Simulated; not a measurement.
## AgO2 (model structure): convergence and level of theory in optics

How far do the settings move the optical read-outs of AgO2 (model structure)? The structure is a model built here, which may or may not match a known phase.

Calculated with an electronic-structure code; DFT, PBE, plane-wave PAW, default files, scalar-relativistic, independent-particle optical response without local fields.

## Step 1: The starting structure

The cell holds 6 atoms: 2 Ag and 4 O. Cell: a = 2.950 Å, b = 4.536 Å, c = 32.442 Å, α = 90.0°, β = 90.0°, γ = 90.0°. All Cu replaced by Ag in a single layer of CuO2. Vacuum lies along c. The height across the vacuum is the one that the program set for its solve, not the one typed.

## Step 2: Relaxation

The structure was built or cut out here, so it is relaxed before any spectrum is computed.

This step: DFT, PBE, plane-wave PAW, default files, scalar-relativistic, relaxation.

Contents of input.yaml:

```yaml
crystal:
  lattice:
    - [2.95043906, 0.0, 0.0]
    - [0.0, 4.53591665, 0.0]
    - [0.0, 0.0, 20.13762492]
  atoms:
    - { symbol: Ag, position: [0.0, 0.0, 0.54472051] }
    - { symbol: Ag, position: [0.5, 0.5, 0.45527949] }
    - { symbol: O, position: [0.0, 0.5, 0.52106129] }
    - { symbol: O, position: [0.0, 0.5, 0.39271334] }
    - { symbol: O, position: [0.5, 0.0, 0.47893871] }
    - { symbol: O, position: [0.5, 0.0, 0.60728666] }
  periodic: [true, true, false]
kpoints:
  mp_grid: { grid: [9, 6, 1] }
scf:
  occupations: { method: fermi_dirac, width: 0.05 }
hamiltonian:
  xc: pbe
  pseudopotentials: { kind: paw }
output:
  forces: true
  stress: true
relax:
  f_tol: 0.02
  max_steps: 50
  cell: {}
```

Launch:

```
$ dft run input.yaml --threads 4 --pin off --max-ram 8192MiB --backend cpu --events-out ev --progress --plain --runs-dir out
```

Numbers of over 12 decimals in the logs are rounded to 6 here.

The log of the run:

```text
[...]
cell:  # Å, volume = 459.7914 Å³
    - [3.064904, 0, 0]
    - [0, 4.624198, 0]
    - [0, 0, 32.441994]
  atoms:
    - { symbol: Ag, position: [-8.20441931896894e-19, 0, 0.339467] }
    - { symbol: Ag, position: [0.500000, 0.5, 0.281260] }
    - { symbol: O, position: [-1.285678892203671e-19, 0.5, 0.323647] }
    - { symbol: O, position: [9.270473429356474e-19, 0.5, 0.242249] }
    - { symbol: O, position: [0.500000, 0, 0.297080] }
    - { symbol: O, position: [0.500000, 0, 0.378478] }
[key lines of the parts left out:]
SCF converged after 8 iterations
Free energy (F): -17438.361461 eV
Fermi energy:    -8.042157 eV
P = ½ c Tr σ = 0.0113 N/m
```

Elapsed: 39 s, on 4 threads of Arm Neoverse V2, shared host; peak memory 0.9 GiB.

With the open boundary the program solves in a cell lengthened to 32.4 Å along the normal; volumes below are of that cell.

Step by step:

| step | energy less that of the first step (eV) | largest force component (eV/Å) | volume (Å³) |
| --- | --- | --- | --- |
| 1 | 0.0000 | 1.2444 | 434.17 |
| 2 | -0.2299 | 0.3729 | 450.82 |
| 3 | -0.2520 | 0.1115 | 457.47 |
| 4 | -0.2550 | 0.0690 | 455.45 |
| 5 | -0.2556 | 0.0084 | 456.30 |
| 6* | -0.2779 | 0.0078 | 456.30 |
| 7 | -0.2766 | 0.0215 | 459.49 |
| 8 | -0.2763 | 0.0060 | 459.79 |
| 9* | -0.2790 | 0.0061 | 459.79 |

Relaxation steps marked * repeat the geometry before them on a plane-wave basis chosen anew for their cell, so energy and pressure can jump there.

Forces are held to the 8 operations that the run works with; a distortion that breaks them can't arise in this run.

| cell as run | before | after | change |
| --- | --- | --- | --- |
| a (Å) | 2.950 | 3.065 | +3.9 % |
| b (Å) | 4.536 | 4.624 | +1.9 % |

The atoms that moved most (Å, along periodic axes as changes of fractional coordinates times the final cell, across vacuum about the mean position):

| atom | dx | dy | dz | length |
| --- | --- | --- | --- | --- |
| O6 | 0.000 | 0.000 | 0.049 | 0.049 |
| O4 | 0.000 | 0.000 | -0.049 | 0.049 |
| Ag1 | 0.000 | 0.000 | 0.044 | 0.044 |
| Ag2 | 0.000 | 0.000 | -0.044 | 0.044 |
| O5 | 0.000 | 0.000 | -0.007 | 0.007 |
| O3 | 0.000 | 0.000 | 0.007 | 0.007 |

The relaxed structure:

```cif
data_structure
_symmetry_space_group_name_H-M 'P 1'
_symmetry_Int_Tables_number 1
_cell_length_a 3.0649
_cell_length_b 4.6242
_cell_length_c 32.4420
_cell_angle_alpha 90.000
_cell_angle_beta 90.000
_cell_angle_gamma 90.000
_cell_volume 459.79
loop_
_atom_site_label
_atom_site_type_symbol
_atom_site_fract_x
_atom_site_fract_y
_atom_site_fract_z
_atom_site_occupancy
Ag1 Ag 0.00000 0.00000 0.33947 1
Ag2 Ag 0.50000 0.50000 0.28126 1
O3 O 0.00000 0.50000 0.32365 1
O4 O 0.00000 0.50000 0.24225 1
O5 O 0.50000 0.00000 0.29708 1
O6 O 0.50000 0.00000 0.37848 1
```

The relaxation ends with a largest force component of 0.0061 eV/Å.

## Step 3: Spectrum

The spectrum is a sum over vertical transitions between filled and empty bands at the fixed density, so many empty bands are needed.

This step: DFT, PBE, plane-wave PAW, default files, scalar-relativistic, independent-particle optical response without local fields.

Contents of input.yaml:

```yaml
crystal:
  lattice:
    - [3.0649041387, 0.0, 0.0]
    - [0.0, 4.624198298, 0.0]
    - [0.0, 0.0, 19.42]
  atoms:
    - { symbol: Ag, position: [0.0, 0.0, 0.5486185201] }
    - { symbol: Ag, position: [0.5, 0.5, 0.4513814799] }
    - { symbol: O, position: [0.0, 0.5, 0.5221914414] }
    - { symbol: O, position: [0.0, 0.5, 0.3862115633] }
    - { symbol: O, position: [0.5, 0.0, 0.4778085586] }
    - { symbol: O, position: [0.5, 0.0, 0.6137884367] }
kpoints:
  mp_grid: { grid: [11, 8, 1] }
scf:
  occupations: { method: fermi_dirac, width: 0.1 }
hamiltonian:
  xc: pbe
  pseudopotentials: { kind: paw }
output:
  optics:
    e_range: [0, 15]
    de: 0.05
    sigma: 0.1
    drude_damping: 0.1
    nscf_kmesh: { grid: [16, 12, 1] }
    bands: { spectra_wanted_up_to: 15 }
```

The log of the run:

```text
[...]
Crystal: 6 atoms, lattice volume = 275.234 Å³
Basis set: ecut = 420 eV, 5369 PW (Γ)
Bands: 38, of which v1, the nominal top of the filled ones, is band 31 counted from 1 (30 counted from 0)
[...]
k-points: 30 of 88
[...]
SCF 1 converged in 12 iterations: F = -17438.422718 eV  dr2 = 7.26e-12
[...]
SCF converged after 12 iterations
Free energy (F): -17438.422718 eV
[...]
Fermi energy:    -3.481965 eV
[...]
(head of the table of spectra)
# intraband_term = drude
# n_periodic_directions = 2
# eps1_interband_at_0(xx yy zz xy xz yz) = 10.809004 15.286402 10.321341 0.000000 0.000000 0.000000
# eps1_interband_at_0_completed(xx yy zz) = 10.887500 15.373345 10.404196
# k_sum = mesh_cells
# eps2_relative_error = 0.0005
# drude_weight_relative_error = 0.0037
# eps1_interband_at_0_relative_error = 0.0039
# f_sum_interband_n_eff(xx yy zz) = 23.564583 19.859252 22.593889
# f_sum_interband_n_eff_momentum_only(xx yy zz) = 19.224412 15.943386 18.981163
# fermi_ev = -3.483031
# fermi_mp_grid = 16 12 1
# fermi_mp_shift = 0 0 0
# occupation_method = fermi_dirac
# smearing_width_ev = 1e-1
# drude_damping_ev = 1e-1
# drude_plasma_energy_squared_ev2(xx yy zz xy xz yz) = 0.892452 5.992996 0.000000 0.000000 0.000000 0.000000
# drude_plasma_energy_ev(xx yy zz) = 0.944697 2.448060 0.000000
# f_sum_intraband_n_eff(xx yy zz) = 0.178145 1.196278 0.000000
# f_sum_n_eff(xx yy zz) = 23.742728 21.055529 22.593889 of n_electrons = 62.000000
```

The job ended after 1.8 min (4 threads; peak memory 2 GiB).

Numbers from this step:

* strongest absorbance peak: 2.911 eV
* peak absorbance: 21.21 %
* bands summed: 87
* spectra valid up to: 22.54 eV
* program's estimate of the k-sum error in Im epsilon: 0.05 %
* electrons in the f-sum: 23.74

The absorbance of the free sheet has structure finer than the step of the table below, so its rows give means over 0.5 eV, whole bins alone (the curve runs from 0.3 to 15 eV). Peaks (eV: height): E ∥ x 0.75: 5.03, 2.30: 17.6, 2.90: 21.2, 7.05: 4.91, 12.10: 10.1; E ∥ y 0.65: 13.4, 2.05: 6.43, 14.50: 8.82.

Table of absorbance of the free sheet by photon energy; means over each step:

| photon energy (eV) | E ∥ x (%) | E ∥ y (%) |
| --- | --- | --- |
| 1.0 | 1.95 | 4.81 |
| 1.5 | 4.69 | 1.52 |
| 2.0 | 13.2 | 4.72 |
| 2.5 | 13.8 | 1.26 |
| 3.0 | 19.0 | 1.23 |
| 3.5 | 11.2 | 0.633 |
| 4.0 | 6.32 | 0.787 |
| 4.5 | 1.89 | 1.09 |
| 5.0 | 0.836 | 0.330 |
| 5.5 | 0.555 | 0.899 |
| 6.0 | 0.844 | 2.10 |
| 6.5 | 0.906 | 1.66 |
| 7.0 | 3.99 | 1.85 |
| 7.5 | 3.45 | 1.65 |
| 8.0 | 2.68 | 1.66 |
| 8.5 | 2.16 | 1.68 |
| 9.0 | 2.54 | 1.95 |
| 9.5 | 3.97 | 2.67 |
| 10.0 | 2.97 | 2.94 |
| 10.5 | 2.89 | 2.97 |
| 11.0 | 3.88 | 2.88 |
| 11.5 | 4.69 | 3.42 |
| 12.0 | 8.24 | 4.44 |
| 12.5 | 8.52 | 5.62 |
| 13.0 | 6.49 | 6.86 |
| 13.5 | 6.79 | 7.34 |
| 14.0 | 6.37 | 6.81 |
| 14.5 | 6.43 | 8.40 |

## Step 4: Sum at the mesh points, 16×11×1

How good is the plain sum over mesh points?

input.yaml: that of step 3 with these lines changed.

```diff
@@ -25,3 +25,4 @@
     drude_damping: 0.1
-    nscf_kmesh: { grid: [16, 12, 1] }
+    nscf_kmesh: { grid: [16, 11, 1] }
+    kdotp_interpolation: "off"
     bands: { spectra_wanted_up_to: 15 }
```

The log of the run:

```text
[...]
Crystal: 6 atoms, lattice volume = 275.234 Å³
Basis set: ecut = 420 eV, 5369 PW (Γ)
Bands: 38, of which v1, the nominal top of the filled ones, is band 31 counted from 1 (30 counted from 0)
[...]
k-points: 30 of 88
[...]
SCF 1 converged in 12 iterations: F = -17438.422718 eV  dr2 = 7.26e-12
[...]
SCF converged after 12 iterations
Free energy (F): -17438.422718 eV
[...]
Fermi energy:    -3.481965 eV
[...]
(head of the table of spectra)
# intraband_term = drude
# n_periodic_directions = 2
[...]
# eps1_interband_at_0_completed(xx yy zz) = 12.458180 13.082100 10.338917
# k_sum = mesh_points (output.optics.kdotp_interpolation: off)
# f_sum_interband_n_eff(xx yy zz) = 23.538973 19.824020 22.591430
# f_sum_interband_n_eff_momentum_only(xx yy zz) = 19.211420 15.927245 18.976515
# fermi_ev = -3.483360
# fermi_mp_grid = 16 11 1
# fermi_mp_shift = 0 0 0
# occupation_method = fermi_dirac
# smearing_width_ev = 1e-1
# intraband_participation_number = 71.070443 of 176 mesh points
# intraband_mesh_spread = 0.312988
# drude_damping_ev = 1e-1
[...]
# drude_plasma_energy_ev(xx yy zz) = 0.935851 2.478208 0.000000
# intraband_mesh_error_estimate(xx yy zz lowest highest) = -0.025216 +0.033285 none -0.025216 +0.033285
# f_sum_intraband_n_eff(xx yy zz) = 0.174824 1.225924 0.000000
# f_sum_n_eff(xx yy zz) = 23.713797 21.049944 22.591430 of n_electrons = 62.000000
```

Wall time 50 s (4 threads); peak memory 1.7 GiB; 3.3 min of CPU time.

Read-outs, printed or worked out from the files:

| Item | Value |
| --- | --- |
| spectra valid up to | 22.59 eV |
| electrons in the f-sum | 23.71 |

The sum runs over mesh points 0.13 Å⁻¹ apart with no interpolation, so peaks are partly noise of the mesh, and the Drude plasma energy, a sum over the Fermi surface, isn't converged.

The absorbance of the free sheet, E ∥ x has structure finer than the step of the table below, so its rows give means over 0.5 eV, whole bins alone (the curve runs from 0.3 to 15 eV). Peaks (eV: height): base run 0.75: 5.03, 2.30: 17.6, 2.90: 21.2, 7.05: 4.91, 12.10: 10.1; sum at the mesh points, 16×11×1 1.95: 15.8, 2.25: 17.8, 2.90: 22.5, 3.70: 11.5, 7.10: 5.46, 9.65: 5.76, 12.10: 10.7.

The runs together, line E ∥ x. The absorbance of the free sheet, E ∥ x by photon energy; means over each step:

| photon energy (eV) | base run (%) | sum at the mesh points, 16×11×1 (%) |
| --- | --- | --- |
| 1.0 | 1.95 | 1.94 |
| 1.5 | 4.69 | 4.64 |
| 2.0 | 13.2 | 13.3 |
| 2.5 | 13.8 | 13.6 |
| 3.0 | 19.0 | 19.0 |
| 3.5 | 11.2 | 11.2 |
| 4.0 | 6.32 | 6.27 |
| 4.5 | 1.89 | 2.01 |
| 5.0 | 0.836 | 0.845 |
| 5.5 | 0.555 | 0.559 |
| 6.0 | 0.844 | 0.835 |
| 6.5 | 0.906 | 0.902 |
| 7.0 | 3.99 | 4.12 |
| 7.5 | 3.45 | 3.36 |
| 8.0 | 2.68 | 2.57 |
| 8.5 | 2.16 | 2.15 |
| 9.0 | 2.54 | 2.64 |
| 9.5 | 3.97 | 4.09 |
| 10.0 | 2.97 | 2.73 |
| 10.5 | 2.89 | 2.98 |
| 11.0 | 3.88 | 4.05 |
| 11.5 | 4.69 | 4.43 |
| 12.0 | 8.24 | 8.24 |
| 12.5 | 8.52 | 8.53 |
| 13.0 | 6.49 | 6.53 |
| 13.5 | 6.79 | 6.86 |
| 14.0 | 6.37 | 6.26 |
| 14.5 | 6.43 | 6.36 |

## Step 5: Functional r2SCAN

r2SCAN is a meta-GGA; through the kinetic-energy density it tends to open gaps somewhat over a GGA.

This step: DFT, r2SCAN, plane-wave PAW, default files, scalar-relativistic, independent-particle optical response without local fields.

input.yaml: that of step 4 with these lines changed.

```diff
@@ -17,3 +17,3 @@
 hamiltonian:
-  xc: pbe
+  xc: r2scan
   pseudopotentials: { kind: paw }
@@ -25,4 +25,3 @@
     drude_damping: 0.1
-    nscf_kmesh: { grid: [16, 11, 1] }
-    kdotp_interpolation: "off"
+    nscf_kmesh: { grid: [16, 12, 1] }
     bands: { spectra_wanted_up_to: 15 }
```

The log of the run:

```text
[...]
Crystal: 6 atoms, lattice volume = 275.234 Å³
Basis set: ecut = 500 eV, 7017 PW (Γ), exchange–correlation on 96×144×576 points (64 copies of the dense FFT grid, shifted against one another)
Bands: 38, of which v1, the nominal top of the filled ones, is band 31 counted from 1 (30 counted from 0)
[...]
k-points: 30 of 88
[...]
SCF 1 converged in 12 iterations: F = -17468.990694 eV  dr2 = 3.25e-12
[...]
SCF converged after 12 iterations
Free energy (F): -17468.990694 eV
[...]
Fermi energy:    -3.867933 eV
[...]
(head of the table of spectra)
# intraband_term = drude
# n_periodic_directions = 2
[...]
# eps1_interband_at_0_completed(xx yy zz) = 9.599293 13.066994 9.157295
# k_sum = mesh_cells
# eps2_relative_error = 0.0006
# drude_weight_relative_error = 0.0042
# eps1_interband_at_0_relative_error = 0.0037
# f_sum_interband_n_eff(xx yy zz) = 23.872416 19.758645 22.814505
# f_sum_interband_n_eff_momentum_only(xx yy zz) = 17.957444 14.605366 17.640036
# fermi_ev = -3.869213
# fermi_mp_grid = 16 12 1
# fermi_mp_shift = 0 0 0
# occupation_method = fermi_dirac
# smearing_width_ev = 1e-1
# drude_damping_ev = 1e-1
[...]
# drude_plasma_energy_ev(xx yy zz) = 0.910397 2.601976 0.000000
# f_sum_intraband_n_eff(xx yy zz) = 0.165444 1.351433 0.000000
# f_sum_n_eff(xx yy zz) = 24.037860 21.110078 22.814505 of n_electrons = 62.000000
```

Wall time 3.8 min (4 threads); peak memory 2.9 GiB.

This step gave:

| Item | Value |
| --- | --- |
| strongest absorbance peak | 3.123 eV |
| peak absorbance | 21.59 % |
| bands summed | 86 |
| spectra valid up to | 23.17 eV |
| program's estimate of the k-sum error in Im epsilon | 0.06 % |
| electrons in the f-sum | 24.04 |

The absorbance of the free sheet, E ∥ x has structure finer than the step of the table below, so its rows give means over 0.5 eV, whole bins alone (the curve runs from 0.3 to 15 eV). Peaks (eV: height): base run 0.75: 5.03, 2.30: 17.6, 2.90: 21.2, 7.05: 4.91, 12.10: 10.1; functional r2SCAN 0.80: 4.46, 2.10: 16.1, 2.50: 17.8, 3.10: 21.5, 12.95: 9.87.

The runs together, line E ∥ x. Absorbance of the free sheet, E ∥ x against photon energy; means over each step:

| photon energy (eV) | base run (%) | functional r2SCAN (%) |
| --- | --- | --- |
| 1.0 | 1.95 | 2.26 |
| 1.5 | 4.69 | 4.24 |
| 2.0 | 13.2 | 10.4 |
| 2.5 | 13.8 | 15.2 |
| 3.0 | 19.0 | 16.7 |
| 3.5 | 11.2 | 14.4 |
| 4.0 | 6.32 | 8.88 |
| 4.5 | 1.89 | 3.13 |
| 5.0 | 0.836 | 0.773 |
| 5.5 | 0.555 | 0.835 |
| 6.0 | 0.844 | 0.600 |
| 6.5 | 0.906 | 0.811 |
| 7.0 | 3.99 | 0.827 |
| 7.5 | 3.45 | 3.11 |
| 8.0 | 2.68 | 3.46 |
| 8.5 | 2.16 | 2.72 |
| 9.0 | 2.54 | 2.20 |
| 9.5 | 3.97 | 2.01 |
| 10.0 | 2.97 | 2.89 |
| 10.5 | 2.89 | 3.96 |
| 11.0 | 3.88 | 2.60 |
| 11.5 | 4.69 | 3.34 |
| 12.0 | 8.24 | 3.91 |
| 12.5 | 8.52 | 5.36 |
| 13.0 | 6.49 | 8.90 |
| 13.5 | 6.79 | 8.12 |
| 14.0 | 6.37 | 6.84 |
| 14.5 | 6.43 | 6.81 |

The strongest peak goes from 2.91 to 3.12 eV, at 2.1 times the base run's time.

## Step 6: Summary of results

- strongest absorbance peak: 2.91 eV
- peak absorbance: 21.2 %

**Reading.** In the base run the highest peak of the absorbance, the carriers’ rise at the lowest energies apart, is 21.2 % of normally incident light, at 2.91 eV (E ∥ x, up to 15 eV). The carriers' damping of 0.1 eV is typed, not computed; it shapes the response at the lowest energies. The run has no spin polarisation; magnetic order or correlation, untested here, could change the spectrum. In the base run the cell is 19.4 Å high, and the in-plane polarisability is (ε − 1) times that height over 4π; a run in another cell uses its own height. The Fermi-Dirac width of 0.1 eV acts as an electron temperature of 1200 K in the carriers' term.

[Logs are printed without paths, hosts, clocks, repeated set-up lines and the standing remarks that a program may print on its own settings, such as how far it seeks lower states.]

[Hosts, paths, dates, database ids (printed as entryN), source tags and the programs' standing remarks are cut or masked in the printed files.]
